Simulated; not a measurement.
# Charge state −1 of C_P in AlP (F-43m)

Aim: the structure, spin and electronic states of C_P in AlP (F-43m) with charge −1. The model is a cell of 216 host atoms with 1 P taken out and 1 C put in.

Main program and level: unnamed code; plane-wave PAW DFT, LDA; relaxation and single points of a defect supercell at fixed charge in a uniform background.

## Step 1: Starting point

The cell holds 216 atoms: 108 Al, 107 P and 1 C. Its edges and angles: a = 16.301 Å, b = 16.301 Å, c = 16.301 Å, α = 90.0°, β = 90.0°, γ = 90.0°. It derives from AlP (space group F-43m). Nearest the centre at fractional (0.417, 0.417, 0.583): C109 at 0.00 Å, Al116 at 2.35 Å, Al107 at 2.35 Å, Al106 at 2.35 Å, Al113 at 2.35 Å, P119 at 3.84 Å, P118 at 3.84 Å, P47 at 3.84 Å. The cell carries charge −1.

Known beforehand: the electronic dielectric constant, 8.28, and the static one, 10.40, computed on the host (DFPT, PBEsol, on the LDA cell), and a cell off the functional's own equilibrium shifts the ionic part.

The cell's shortest repeat is 16.3 Å.

## Step 2: Relaxing the atoms, LDA

Each atom starts 0.05 Å or so off its site in a random direction: a symmetric start keeps its symmetry, and would miss off-centre moves and Jahn–Teller distortions. Forces are taken at the zone centre alone. The cell holds 1 electron more than the neutral one, with a uniform background that keeps it neutral on the whole.

qm1.relax_smeared/input.yaml reads:

```yaml
crystal:
  lattice:
    - [5.43374917, 0.0, 0.0]
    - [0.0, 0.0, -5.43374917]
    - [0.0, 5.43374917, 0.0]
  atoms:
    - { symbol: Al, position: [0.0, 0.0, 0.0] }
    - { symbol: Al, position: [0.0, 0.5, 0.5] }
    - { symbol: Al, position: [0.5, 0.0, 0.5] }
    - { symbol: Al, position: [0.5, 0.5, 0.0] }
    - { symbol: P, position: [0.25, 0.25, 0.75] }
    - { symbol: P, position: [0.25, 0.75, 0.25] }
    - { symbol: P, position: [0.75, 0.25, 0.25] }
    - { symbol: P, position: [0.75, 0.75, 0.75] }
  supercell: [3, 3, 3]
  defects: [{ substitution: { at: 108, symbol: C } }]
total_charge: -1
basis:
  ecutwfc: 420
  xc_grid: 2
hamiltonian:
  xc: lda
kpoints:
  mp_grid: { grid: [1, 1, 1] }
scf:
  occupations: { method: fermi_dirac, width: 0.01 }
  max_iter: 60
output:
  forces: true
  charged_corrections: { epsilon: 8.28, static_epsilon: 10.4 }
relax:
  f_tol: 0.01
  max_steps: 80
  random_displacement: { amplitude: 0.05, seed: 7 }
checkpoint:
  write: "../qm1.relax_smeared.run"
  compress: false
  write_wavefunctions: true
  write_every: 100000
```

The run is started by

```sh
dft run input.yaml --threads 8 --pin off --max-ram 14131MiB --backend cpu --events-out ev --progress --plain --runs-dir out
```

Numbers of over 12 decimals in the logs are rounded to 6 here.

The program printed:

```text
[... repeated set-up lines and file paths are left out, and long positions are rounded to six places ...]
Engine: dft, aarch64-unknown-linux-gnu
Pseudopotentials: kind: paw
Pseudopotential: Al, paw, valence charge 3, recommended cutoff 420 eV (normal), Al.paw
Pseudopotential: P, paw, valence charge 5, recommended cutoff 420 eV (normal), P.paw
Pseudopotential: C, paw, valence charge 4, recommended cutoff 420 eV (normal), C.paw
Functional definition: SPW92
  exchange = slater_x
  correlation = pw_c
Crystal: 216 atoms, lattice volume = 4331.741 Å³
Basis set: ecut = 420 eV, 84823 PW (Γ), exchange–correlation on 240×240×240 points (8 copies of the dense FFT grid, shifted against one another)
Bands: 648, of which v1, the nominal top of the filled ones, is band 432 counted from 1 (431 counted from 0)
Symmetry: 1 space group operations
k-points: 1
Non-local potential: Al, projectors of the file, l = 0: 2, l = 1: 2, l = 2: 1
Non-local potential: P, projectors of the file, l = 0: 2, l = 1: 2, l = 2: 2
Non-local potential: C, projectors of the file, l = 0: 2, l = 1: 2, l = 2: 1
PAW form: soft (Blöchl's): semilocal exchange-correlation on the pseudo side does not see the compensation charge
PAW frozen core: Al, regenerated for the run's functional, and the local potential with it (the file was generated under x = pbe(κ = 0.804, μ = 0.219515), c = pbe(β = 0.066725))
PAW frozen core: P, regenerated for the run's functional, and the local potential with it (the file was generated under x = pbe(κ = 0.804, μ = 0.219515), c = pbe(β = 0.066725))
PAW frozen core: C, regenerated for the run's functional, and the local potential with it (the file was generated under x = pbe(κ = 0.804, μ = 0.219515), c = pbe(β = 0.066725))
PAW one-centre angular grid: Al, 110 points (default); XC on 64 Gauss nodes
PAW one-centre angular grid: P, 110 points (default); XC on 64 Gauss nodes
PAW one-centre angular grid: C, 110 points (default); XC on 64 Gauss nodes
Initial density: superposition of atomic densities (neutral atoms scaled as one to the charged cell's electrons: chi_scale 0, normalization atom), corrected by the library's trained network
Initial wavefunctions: pseudopotential atomic-orbital guess
Functional: x = slater, c = lda
SCF iter   1: F=—  HF=-133427.281891 eV  |F-HF|=—  |Δ(HF+E_count)|=         —  Δρ=4.31e-3  dr2=1.04e0  ethr=1.77e-3  ⟨swp⟩=8.0  Hψ=3530  notcnv=0  defer=96
preconditioner: auto → Resta (q_TF=auto, 2.085 Å⁻¹)  ε∞=4.9  [insulator: Δε(μ)=0.901 eV  Ē_g=8.408 eV  σ=0.010 eV  W_gap=1.00  n_scr=690 (ndim 8)  ℏωp=16.6 eV  f_vac=0.000  D(μ)=0.00/eV (n_scr^D=0)  ε∞_Penn≈4.9]
SCF iter   2: F=—  HF=-133427.043802 eV  |F-HF|=—  |Δ(HF+E_count)|=   2.38e-1  Δρ=2.39e-3  dr2=2.39e-1  ethr=1.20e-4  ⟨swp⟩=2.0  Hψ=997  notcnv=0  defer=207
SCF iter   3: F=—  HF=-133426.992236 eV  |F-HF|=—  |Δ(HF+E_count)|=   5.16e-2  Δρ=8.89e-4  dr2=7.23e-2  ethr=2.77e-5  ⟨swp⟩=3.0  Hψ=787  notcnv=0  defer=207
SCF iter   4: F=—  HF=-133426.982777 eV  |F-HF|=—  |Δ(HF+E_count)|=   9.46e-3  Δρ=3.12e-4  dr2=5.98e-3  ethr=8.37e-6  ⟨swp⟩=3.0  Hψ=769  notcnv=0  defer=207
SCF iter   5: F=—  HF=-133426.982178 eV  |F-HF|=—  |Δ(HF+E_count)|=   5.99e-4  Δρ=6.61e-5  dr2=2.61e-4  ethr=6.92e-7  ⟨swp⟩=3.0  Hψ=1074  notcnv=0  defer=207
SCF iter   6: F=—  HF=-133426.982413 eV  |F-HF|=—  |Δ(HF+E_count)|=   2.35e-4  Δρ=1.91e-5  dr2=2.14e-5  ethr=3.02e-8  ⟨swp⟩=2.0  Hψ=766  notcnv=0  defer=207
SCF iter   7: F=-133426.982417 eV  HF=-133426.982418 eV  |F-HF|=6.34e-7  |Δ(HF+E_count)|=   4.77e-6  Δρ=3.24e-6  dr2=1.18e-6  ethr=2.89e-10  ⟨swp⟩=5.0  Hψ=1844  notcnv=0
SCF 1 converged in 7 iterations: F = -133426.982417 eV  dr2 = 1.18e-6
  greatest PAW one-centre occupation: 0.779 electrons in one spin orbital (limit 2), on the P atom at site 110 (counted from 0), in its partial waves of l = 0
relax step   1: F+E_penalty+E_count = -133426.98241711 eV  Δ(F+E_penalty+E_count) = +0.000e0 eV  max|allowed force component| = 2.086e0 eV/Å  Δτ_max = 0.0000 Å  (7 SCF iters, dr2 threshold 2.50e-6 eV, accepted)
[... the SCF cycles and remarks between the steps are left out from here to the last step ...]
relax step   2: F+E_penalty+E_count = -133431.18405971 eV  Δ(F+E_penalty+E_count) = -4.202e0 eV  max|allowed force component| = 1.296e0 eV/Å  Δτ_max = 0.1992 Å  (6 SCF iters, dr2 threshold 1.00e-4 eV, accepted)
relax step   3: F+E_penalty+E_count = -133432.78890697 eV  Δ(F+E_penalty+E_count) = -1.605e0 eV  max|allowed force component| = 3.954e-1 eV/Å  Δτ_max = 0.1686 Å  (6 SCF iters, dr2 threshold 1.00e-4 eV, accepted)
relax step   4: F+E_penalty+E_count = -133432.84782475 eV  Δ(F+E_penalty+E_count) = -5.892e-2 eV  max|allowed force component| = 9.860e-2 eV/Å  Δτ_max = 0.0543 Å  (5 SCF iters, dr2 threshold 1.46e-5 eV, accepted)
relax step   5: F+E_penalty+E_count = -133432.85250682 eV  Δ(F+E_penalty+E_count) = -4.682e-3 eV  max|allowed force component| = 5.880e-3 eV/Å  Δτ_max = 0.0096 Å  (5 SCF iters, dr2 threshold 6.08e-7 eV, accepted)
iter 1 solved again at ethr=5.03e-11 eV; its pass at ethr=3.10e-3 eV (dr2=4.35e-7 eV) is discarded
SCF iter   1: F=—  HF=-133432.852507 eV  |F-HF|=—  |Δ(HF+E_count)|=         —  Δρ=2.31e-6  dr2=4.35e-7  ethr=5.03e-11  ⟨swp⟩=1.0  Hψ=1800  notcnv=0  defer=207
SCF iter   2: F=—  HF=-133432.852507 eV  |F-HF|=—  |Δ(HF+E_count)|=   5.03e-8  Δρ=1.16e-6  dr2=1.02e-7  ethr=5.03e-11  ⟨swp⟩=2.0  Hψ=858  notcnv=0  defer=207
SCF iter   3: F=-133432.852507 eV  HF=-133432.852507 eV  |F-HF|=8.50e-9  |Δ(HF+E_count)|=   7.83e-9  Δρ=6.07e-7  dr2=2.42e-8  ethr=1.16e-11  ⟨swp⟩=4.0  Hψ=1662  notcnv=0
SCF 6 converged in 3 iterations: F = -133432.852507 eV  dr2 = 2.42e-8
relax step   6: F+E_penalty+E_count = -133432.85250699 eV  Δ(F+E_penalty+E_count) = -1.680e-7 eV  max|allowed force component| = 5.874e-3 eV/Å  Δτ_max = 0.0000 Å  (3 SCF iters, accepted)
NSCF: frozen V_eff on 1 k-points
the band table was solved once a step of the walk had ended and its energy, with any forces and stress, was formed, with the checks that follow a solve (2978 applications of the Hamiltonian). They found nothing against the state; [...]
SCF converged after 3 iterations
Free energy (F): -133432.852507 eV
Harris-Foulkes:  -133432.852507 eV  (|F-HF|=8.50e-9)
Internal energy: -133432.852507 eV  (E = F + TS)
E sigma→0 (E₀):  -133432.852507 eV
Fermi energy:    5.698915 eV
--- Per-component energies (eV) ---
  E_band       = 435.530045
  E_kinetic    = 10229.467178
  E_local      = -9056.496992  (includes V_loc(G=0)·N_el)
  E_nonlocal   = 5037.281305
  E_hartree    = 2684.807757
  E_xc         = -10890.005788
  E_vxc        = -9796.750130  (∫ρ·V_xc dr)
  E_paw        = -105779.052051  (= ΣΔE_a)
  E_vpaw       = -1347.587373  (= ΣTr[D̂ρ^β])
  E_aug_tail   = -0.000064  (compensation charges beyond the density's cutoff)
  E_ewald      = -25677.490679
  E_core_change = 18.636827  (= ΣΔE_core)
  E_smearing   = -0.000000  (= −TS)
  E_closure    = 0.000000  (closes the sum)
  E_deformation_potential = -12.258024  (in the stress; not in F)
  Σ components = -133432.852507   (vs F -133432.852507, Δ=0.00e0)
--- Forces (eV/Å), atoms counted from 1 ---
  atom   1  Al    -0.00034887     0.00081866    -0.00023407
  atom   2  Al    -0.00136720    -0.00072196     0.00117297
  [... 103 atoms left out ...]
  atom 106  Al     0.00156461    -0.00017142     0.00074528
  atom 107  Al    -0.00192682     0.00006538    -0.00171695
  [... 1 atom left out ...]
  atom 109  C      0.00089852     0.00086634    -0.00017958
  atom 110  P     -0.00106234    -0.00278098    -0.00425035
  atom 111  P      0.00454838    -0.00331961     0.00038289
  atom 112  P      0.00211954     0.00171474    -0.00495939
  atom 113  Al     0.00271509    -0.00131432    -0.00186395
  [... 2 atoms left out ...]
  atom 116  Al    -0.00087414    -0.00192582     0.00198028
  [... 1 atom left out ...]
  atom 118  P     -0.00216535     0.00411556    -0.00288355
  atom 119  P      0.00288994     0.00547514    -0.00018857
  [... 97 atoms left out ...]
  max |Σ_I F_I| component: 2.34e-6 eV/Å
--- Charged-cell corrections in eV (Makov–Payne, q = -1.000 e, ε = 10.400) ---
  F (periodic)     = -133432.852507  (uncorrected; the corrections below are reported, never added to it)
  E_corr1          = +0.120496  (monopole, q²α_M/2εL)
  F Makov-Payne    = -133432.732011  (F + E_corr1; no measured alignment; for a localised charge, not one spread in a band: unchecked)
  no potential alignment in this run, which stands beside a crystal: run the host's input off dft write-host-input, and read the two finished runs by dft place-levels (neither reads a slab, a wire or a sheet, whose cell leaves a vacuum)
--- Band table (eV) ---
  k-point 0: bands = ["-6.5965", "-6.1882", "-6.1881", "-6.1823", [... 640 left out ...] "10.0877", "10.0878", "10.2279", "10.2347"]
--- Relaxed structure (6 steps of the walk, 6 accepted, 0 SCFs on fresh bases) ---
  F+E_penalty+E_count = -133432.85250699 eV   max|allowed force component| = 5.874e-3 eV/Å
  atoms:
    - { symbol: Al, position: [0.000231, 6.66478069295605e-5, -1.0034653250979735e-5] }
    - { symbol: Al, position: [0.000165, 0.166894, 0.166836] }
    [... 103 atoms left out ...]
    - { symbol: Al, position: [0.346524, 0.486850, 0.513201] }
    - { symbol: Al, position: [0.487008, 0.346382, 0.513204] }
    [... 1 atom left out ...]
    - { symbol: C, position: [0.416765, 0.416618, 0.583444] }
    - { symbol: P, position: [0.415540, 0.579264, 0.420785] }
    - { symbol: P, position: [0.579428, 0.415375, 0.420789] }
    - { symbol: P, position: [0.579447, 0.579269, 0.584677] }
    - { symbol: Al, position: [0.346539, 0.346372, 0.653690] }
    [... 2 atoms left out ...]
    - { symbol: Al, position: [0.487016, 0.486866, 0.653676] }
    [... 1 atom left out ...]
    - { symbol: P, position: [0.418032, 0.579277, 0.746095] }
    - { symbol: P, position: [0.579421, 0.417845, 0.746085] }
    [... 97 atoms left out ...]
```

Run time: 4.1 min. Hardware: 8 threads of Arm Neoverse V2, shared host; peak memory 6.8 GiB.

Relaxation path:

| step | energy less that of the first step (eV) | largest force component (eV/Å) |
| --- | --- | --- |
| 1 | 0.0000 | 2.0862 |
| 2 | -4.2016 | 1.2959 |
| 3 | -5.8065 | 0.3954 |
| 4 | -5.8654 | 0.0986 |
| 5 | -5.8701 | 0.0059 |
| 6 | -5.8701 | 0.0059 |

The atoms that moved most (Å, from the sites as typed, ahead of the random displacement, the mean shift of all atoms taken out):

| atom | dx | dy | dz | length |
| --- | --- | --- | --- | --- |
| Al107 | -0.214 | 0.213 | -0.214 | 0.370 |
| Al116 | -0.213 | -0.214 | 0.213 | 0.370 |
| Al113 | 0.213 | -0.213 | -0.213 | 0.370 |
| Al106 | 0.213 | 0.213 | 0.214 | 0.370 |
| P88 | -0.066 | -0.020 | -0.066 | 0.095 |
| P119 | -0.066 | -0.066 | -0.020 | 0.095 |
| P16 | 0.065 | 0.020 | -0.066 | 0.095 |
| P40 | 0.066 | -0.020 | 0.065 | 0.095 |

The largest force component ends at 0.0059 eV/Å, within the tolerance of 0.01 eV/Å. The energy fell by 5.87 eV, counted from the randomly displaced start.

Neighbours of C109 at the end:

| atom | distance (Å) |
| --- | --- |
| Al106 | 1.983 |
| Al113 | 1.983 |
| Al107 | 1.983 |
| Al116 | 1.983 |
| P40 | 3.749 |
| P88 | 3.750 |
| P16 | 3.750 |
| P119 | 3.750 |
| P110 | 3.750 |
| P47 | 3.750 |
| P86 | 3.750 |
| P118 | 3.750 |
| P111 | 3.750 |
| P39 | 3.750 |
| P94 | 3.750 |
| P112 | 3.750 |

[end of part 1 of 2]

[Logs are printed without paths, hosts, clocks, repeated set-up lines and the standing remarks that a program may print on its own settings, such as how far it seeks lower states.]

[Hosts, paths, dates, database ids (printed as entryN), source tags and the programs' standing remarks are cut or masked in the printed files.]

[A defect's name tells the site on which it was built; relaxed atoms can leave that site.]

[For some hosts the program warned that the k-mesh of the response run may be too coarse for force constants and the static dielectric constant; such warnings are not shown here.]
